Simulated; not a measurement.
# Al (Fm-3m, 1 atom in the cell): vibrational entropy S against temperature, fitted and tested on a withheld row

System: Al (Fm-3m, 1 atom in the cell), 1 Al in the cell. Cell as run: a = 2.813, b = 2.813, c = 2.813 Å, angles 60.0, 60.0, 60.0°, 1 atoms. From the study “Lattice dynamics of Al (Fm-3m, 1 atom in the cell)”.

Method: DFT LDA, scalar-relativistic, plane waves, norm-conserving pseudopotentials. Settings shared by all rows: cutoff 598.65 eV, 20×20×20 k-mesh, 4×4×4 q-mesh, Methfessel-Paxton occupations, smearing width 0.2 eV, PAW set nc. The program's warnings: eigensolver not converged. A phonon run warned that its eigensolver left some bands unconverged in a pass. These are harmonic frequencies at zero temperature: anharmonic shifts, linewidths and thermal expansion are left out.

Harmonic thermodynamic functions per atom, from the density of states. Interpolated from a 4×4×4 q mesh.

Computed values, one withheld:

```
temperature (K)  vibrational entropy S (J/mol-atom/K)
              0                                  0.00
             50                                  1.07
            100                                  6.27
            200                                 17.87
            300                                 26.66
            400                                     ?
            500                                 38.67
            600                                 43.09
            700                                 46.86
            800                                 50.14
            900                                 53.04
           1000                                 55.64
```

**Question.** What vibrational entropy S should the row at temperature = 400 K hold? Fit a suitable law to the other rows.

**Law.** At high temperature the harmonic entropy is S = 3R [ln(T/θ₀) + 1] + b/T², with kθ₀ the geometric mean of ħω, so S − 3R ln T is a straight line in 1/T² (3R = 24.943 J/(mol K), T in K). Only rows from 300 K up are used. In symbols, S − 3R ln T = c0 + c1 (10⁴/T²), with vibrational entropy S in J/mol-atom/K.

**Fit.** Least squares on 7 rows: the means are 0.0338953 for 10⁴/T² and -116.41 for S − 3R ln T; the sums about the means are Sxx = 0.00758787 and Sxy = 0.0785621. So c1 = Sxy/Sxx = 10.3536 and c0 = -116.41 − c1 × 0.0338953 = -116.761.

```
temperature (K)    10⁴/T²  S − 3R ln T  computed     fit  computed − fit
            300   0.11111    -115.6117     26.66  26.661          -0.001
            500      0.04    -116.3435     38.67  38.667           0.003
            600  0.027778    -116.4712     43.09  43.088           0.002
            700  0.020408    -116.5462     46.86  46.857           0.003
            800  0.015625    -116.5969     50.14  50.138           0.002
            900  0.012346    -116.6349     53.04  53.042          -0.002
           1000      0.01    -116.6629     55.64  55.645          -0.005
```

The intercept is 3R (1 − ln θ₀), so θ₀ = exp(1 − c0/3R) = 293 K, or 204 cm⁻¹.

**Prediction.** At temperature = 400 K, 10⁴/T² = 0.0625, the fit gives S − 3R ln T = -116.1139, so the law predicts 33.334 J/mol-atom/K. The computed value is 33.34 J/mol-atom/K, within one unit of its last digit of the prediction. The row lies between fitted rows, so this is an interpolation.

Measured cost: 41 s on 4 threads of Arm Neoverse V2, shared host (DFPT phonons, LDA, Al, 1 atom, k-mesh 20×20×20, cutoff 598.7 eV, q-mesh 4×4×4).

[Logs are printed without paths, hosts, clocks, repeated set-up lines and the standing remarks that a program may print on its own settings, such as how far it seeks lower states.]

[Hosts, paths, dates, database ids (printed as entryN), source tags and the programs' standing remarks are cut or masked in the printed files.]
